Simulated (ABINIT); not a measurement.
# A GW chain in ABINIT: ZrSe2 (P-3m1), part 3 of 3

Wanted: ground state, empty states, screening and self-energy for ZrSe2 (P-3m1).

ABINIT 10.8.3; PBE and many-body steps on it, plane waves. Known limits of the many-body steps: not at the basis limit; exchange with frozen shells missing; mesh may overstate the screening; no spin-orbit coupling; coarse k mesh.

So far. Step 4 (Empty states on the mesh, 3×3×2 mesh, 227 bands): On this mesh the gap is 0.472 eV. The earlier step found 0.190 eV, so this mesh misses an edge. Step 5 (Screening, 3×3×2 mesh, 219 bands, screening to 163.3 eV): Local fields lower ε∞ by 13 %. On a Γ-centred mesh this coarse the value itself is usually too large, while a short band sum pulls it down.

## Step 6: Self-energy, 3×3×2 mesh, 219 bands, screening to 163.3 eV

The self-energy is evaluated for the states that the input lists, and the levels follow from it, in one-shot runs by the linearised quasiparticle equation.

This step: G0W0 on PBE, plane waves, norm-conserving pseudopotentials.

Contents of run.abi:

```
acell 3*1.0 Angstrom
rprim 
  3.765999999623 0.000000000087 0.000000000000
  -1.882999999887 3.261451670282 0.000000000000
  0.000000000000 0.000000000000 6.150000000000
ntypat 2
znucl 40 34
natom 3
typat 1 2 2
xred 
  -0.000000000000 -0.000000000000 0.000000000000
  0.666666666667 0.333333333333 0.741954167904
  0.333333333333 0.666666666667 0.258045832096
pp_dirpath "pseudos"
pseudos "Zr.upf, Se.upf"
ecut 39
ngkpt 3 3 2
nshiftk 1
shiftk 0 0 0
kptopt 1
chksymbreak 0
istwfk *1
occopt 1
irdwfk 1
optdriver 4
nband 219
gwcalctyp 0
ecutsigx 39
symsigma 1
nkptgw 2
kptgw 
  0.0000000000 0.0000000000 0.0000000000
  0.3333333333 0.0000000000 0.5000000000
bdgw 
  20 24
  21 24
ecuteps 6
irdscr 1
ppmodel 1
indata_prefix "in"
outdata_prefix "out"
tmpdata_prefix "tmp"
```

Launch:

```bash
$ OMP_NUM_THREADS=1 mpirun -n 8 abinit run.abi > log
```

Numbers of over 12 decimals in the logs are rounded to 6 here.

Output:

```text
.Version 10.8.3 of ABINIT. v10.8.2 released Aug 2026.

 Symmetries : space group P-3 m 1 (#164); Bravais hP (primitive hexag.)
[... echo of the input left out ...]
== DATASET  1 ==================================================================
-   mpi_nproc: 8, omp_nthreads: 1 (-1 if OMP is not activated)

--- !DatasetInfo
iteration_state: {dtset: 1, }
dimensions: {natom: 3, nkpt: 6, mband: 219, nsppol: 1, nspinor: 1, nspden: 1, mpw: 5958, }
cutoff_energies: {ecut:  39.0, pawecutdg:  -1.0, }
electrons: {nelect:   4.40000000E+01, charge:   0.00000000E+00, occopt:   1.00000000E+00, tsmear:   1.00000000E-02, }

 SIGMA: Calculation of the GW corrections

 Based on a program developped by R.W. Godby, V. Olevano, G. Onida, and L. Reining.
 Incorporated in ABINIT by V. Olevano, G.-M. Rignanese, and M. Torrent.
.Using double precision arithmetic ; gwpc =  8

[... cell and pseudopotentials left out ...]
--------------------------------------------------------------------------------

 ==== K-mesh for the wavefunctions ====
 Number of points in the irreducible wedge :     6
[... list of points left out ...]
 Together with 12 symmetry operations and time-reversal symmetry
 yields    18 points in the full Brillouin Zone.

 ==== Q-mesh for screening function ====
 Number of points in the irreducible wedge :     6
[... list of points left out ...]
 Together with 12 symmetry operations and time-reversal symmetry
 yields    18 points in the full Brillouin Zone.

 vcoul_init : cutoff-mode = AUXILIARY_FUNCTION
 q-points for optical limit:   1
     1)      0.000010    0.000020    0.000030
 setmesh: FFT mesh size selected  =    36x   36x   72
          total number of points  =        93312

 Number of electrons calculated from density =   44.0000; Expected =   44.0000
 average of density, n =  0.086316
 r_s =    1.4037
 omega_plasma =   28.3400 [eV]

 === KS Band Gaps ===
  >>>> For spin  1
   Minimum direct gap =   1.0175 [eV], located at k-point      :   0.0000  0.0000  0.0000
   Fundamental gap    =   0.4718 [eV], Top of valence bands at :   0.0000  0.0000  0.0000
                                       Bottom of conduction at :   0.3333  0.0000  0.5000
 SIGMA fundamental parameters:
 PLASMON POLE MODEL  1
 number of plane-waves for SigmaX                 5907
 number of plane-waves for SigmaC and W            373
 number of plane-waves for wavefunctions          5907
 number of bands                                   219
 number of independent spin polarizations            1
 number of spinorial components                      1
 number of k-points in IBZ                           6
 number of q-points in IBZ                           6
 number of symmetry operations                      12
 number of k-points in BZ                           18
 number of q-points in BZ                           18
 number of frequencies for dSigma/dE                 9
 frequency step for dSigma/dE [eV]                0.25
 number of omega for Sigma on real axis              0
 max omega for Sigma on real axis  [eV]           0.00
 zcut for avoiding poles [eV]                     0.10

 EPSILON^-1 parameters (SCR file):
 dimension of the eps^-1 matrix on file            373
 dimension of the eps^-1 matrix used               373
 number of plane-waves for wavefunctions          5907
 number of bands                                   219
 number of q-points in IBZ                           6
 number of frequencies                               2
 number of real frequencies                          1
 number of imag frequencies                          1

 matrix elements of self-energy operator (all in [eV])

 Perturbative Calculation

--- !SelfEnergy_ee
iteration_state: {dtset: 1, }
kpoint     : [   0.000,    0.000,    0.000, ]
spin       : 1
KS_gap     :    1.017
QP_gap     :    2.526
Delta_QP_KS:    1.509
data: !SigmaeeData |
     Band     E0 <VxcDFT>   SigX SigC(E0)      Z dSigC/dE  Sig(E)    E-E0       E
       20   5.323 -14.283 -17.553   1.898   0.788  -0.269 -15.364  -1.082   4.241
       21   5.323 -14.283 -17.553   1.898   0.788  -0.269 -15.364  -1.082   4.241
       22   5.361 -14.154 -17.165   1.714   0.788  -0.270 -15.176  -1.022   4.340
       23   6.379 -13.953  -8.204  -5.126   0.781  -0.280 -13.466   0.487   6.866
       24   6.379 -13.953  -8.204  -5.126   0.781  -0.280 -13.466   0.487   6.866

--- !SelfEnergy_ee
iteration_state: {dtset: 1, }
kpoint     : [   0.333,    0.000,    0.500, ]
spin       : 1
KS_gap     :    1.575
QP_gap     :    2.760
Delta_QP_KS:    1.185
data: !SigmaeeData |
     Band     E0 <VxcDFT>   SigX SigC(E0)      Z dSigC/dE  Sig(E)    E-E0       E
       21   4.146 -13.339 -16.552   1.983   0.784  -0.276 -14.303  -0.964   3.181
       22   4.258 -13.675 -16.777   1.895   0.785  -0.275 -14.622  -0.947   3.310
       23   5.833 -13.008  -8.243  -4.463   0.788  -0.269 -12.770   0.238   6.071
       24   7.752 -14.875  -8.837  -5.476   0.769  -0.301 -14.444   0.431   8.184

== END DATASET(S) ==============================================================
================================================================================

 -outvars: echo values of variables after computation  --------
           etotal      0.0000000000E+00
            nband         219
             nkpt           6
          spgroup         164
 [... the other variables as echoed above ...]

 Calculation completed.
```

Wall time 18 s (8 MPI ranks of Arm Neoverse V1, shared host); peak memory 1.8 GiB.

This step gave:

```yaml
g0w0_gap_on_the_points_computed: 1.731 eV
starting_gap_on_the_mesh: 0.4718 eV
k_of_the_valence_top: 0, 0, 0
k_of_the_conduction_bottom: 0.3333, 0, 0.5
z_at_the_valence_top: 0.788
z_at_the_conduction_bottom: 0.788
least_direct_g0w0_gap_on_the_computed_points: 2.526 eV
```

The gap on the mesh goes from 0.47 eV to 1.73 eV, a correction of +1.26 eV. The start differs from the 0.19 eV found before because the two sample other k points.

Limits: finite bands, cutoff and mesh; exchange with frozen shells missing; no spin-orbit coupling; coarse k mesh. v1 is the top filled band, c1 the lowest empty one. The levels before and after the correction (eV, zero at the valence-band top of each column):

```tsv
	conduction bottom	valence top
Kohn-Sham	0.47	0.00
G0W0	1.73	0.00
```

```tsv
	level	energy (eV)
Kohn-Sham	Γ v3-v2	-0.039
Kohn-Sham	Γ v1	0.000
Kohn-Sham	Γ c1-c2	1.017
Kohn-Sham	(0.333 0 0.5) v2	-1.216
Kohn-Sham	(0.333 0 0.5) v1	-1.104
Kohn-Sham	(0.333 0 0.5) c1	0.472
Kohn-Sham	(0.333 0 0.5) c2	2.391
G0W0	Γ v3-v2	-0.099
G0W0	Γ v1	0.000
G0W0	Γ c1-c2	2.526
G0W0	(0.333 0 0.5) v2	-1.159
G0W0	(0.333 0 0.5) v1	-1.030
G0W0	(0.333 0 0.5) c1	1.731
G0W0	(0.333 0 0.5) c2	3.844
```

## Step 7: Where the time went

Times are wall times on 8 MPI ranks of Arm Neoverse V1, shared host, good to a factor of about two.

```tsv
step	time	share	memory (GiB)
ground state	28 s	11 %	0.76
bands along the symmetry lines	43 s	16 %	0.74
empty states on the mesh	2.3 min	53 %	14
screening	37 s	14 %	1.9
self-energy	18 s	7 %	1.8
```

## Step 8: Summary of results

| Item | Value |
| --- | --- |
| PBE gap | 0.19 eV, indirect |
| G0W0 gap on the mesh | 1.73 eV |
| G0W0 gap over the zone (rigid shift) | 1.45 eV |
| GW settings | 3×3×2 mesh, 219 bands, screening to 163.3 eV, Godby-Needs plasmon pole |
| known limits | not at the basis limit; exchange with frozen shells missing; mesh may overstate the screening; no spin-orbit coupling; coarse k mesh |

What this shows: G0W0 moves the gap on the mesh from 0.47 eV to 1.73 eV (+1.26 eV), with Z of 0.79 and 0.79 at the edges. The mesh misses the band edges by 0.28 eV in all; a rigid shift gives 1.45 eV for the zone. Local fields lower the RPA ε∞ on this mesh from 38.27 to 33.17; a Γ-centred mesh this coarse tends to raise both, most where the direct gap is narrow, while a short band sum lowers them. Only 2 of the mesh's irreducible points were corrected, so a valley elsewhere could overtake. The dearest step here is «empty states on the mesh». Against experiment, by G0W0@PBE: the gap of 1.45 eV lies +0.25 eV from the measured 1.2 eV (indirect, quoted 2022). The calculation has static nuclei and no excitons; a measured gap holds zero-point and thermal motion, which mostly lowers it. Bands and cutoff are finite, so the gap is not at the basis limit. The miss can reach some tenths of an eV and take either sign; the mesh is an error of its own. In the G0W0 run levels were corrected at 2 k points alone, so a gap called «on the mesh» is the least over those, and an edge elsewhere would be missed. A denser mesh or path gives a starting gap of 0.19 eV: the GW mesh misses a band edge, so its gaps are not the fundamental one. The 3×3×2 mesh is coarse for this cell, which bears on the long-range parts of exchange and screening. The norm-conserving file of at least one element keeps a d shell over frozen s and p shells of the same row. Exchange with those shells is missing from the self-energy, an error of 0.3 to 0.9 eV in cases checked, whose sign depends on which edge lies on those atoms. The RPA ε∞ on this mesh reaches over 25; with a narrow direct gap a coarse mesh can overstate it, and the correction is then too small. The many-body steps are scalar-relativistic: spin-orbit coupling is not in them.

[Paths, hosts, dates, memory and timing lines, banners, echoed tables and standing remarks are left out of the program output.]

[Logs are printed without paths, hosts, clocks, repeated set-up lines and the standing remarks that a program may print on its own settings, such as how far it seeks lower states.]

[Runs of the session that timed out or met a known fault of the program may be left out.]

[Hosts, paths, dates, database ids (printed as entryN), source tags and the programs' standing remarks are cut or masked in the printed files.]

[G0W0 gaps are taken among the corrected bands and points alone; a level outside them can change the order at an edge.]

[Where the unnamed code stands beside ABINIT at settings called matched, ABINIT's density can come from a denser mesh and the files from another edition; pairs whose starting gaps differed by over 0.03 eV were left out, so agreement reads better than it is.]
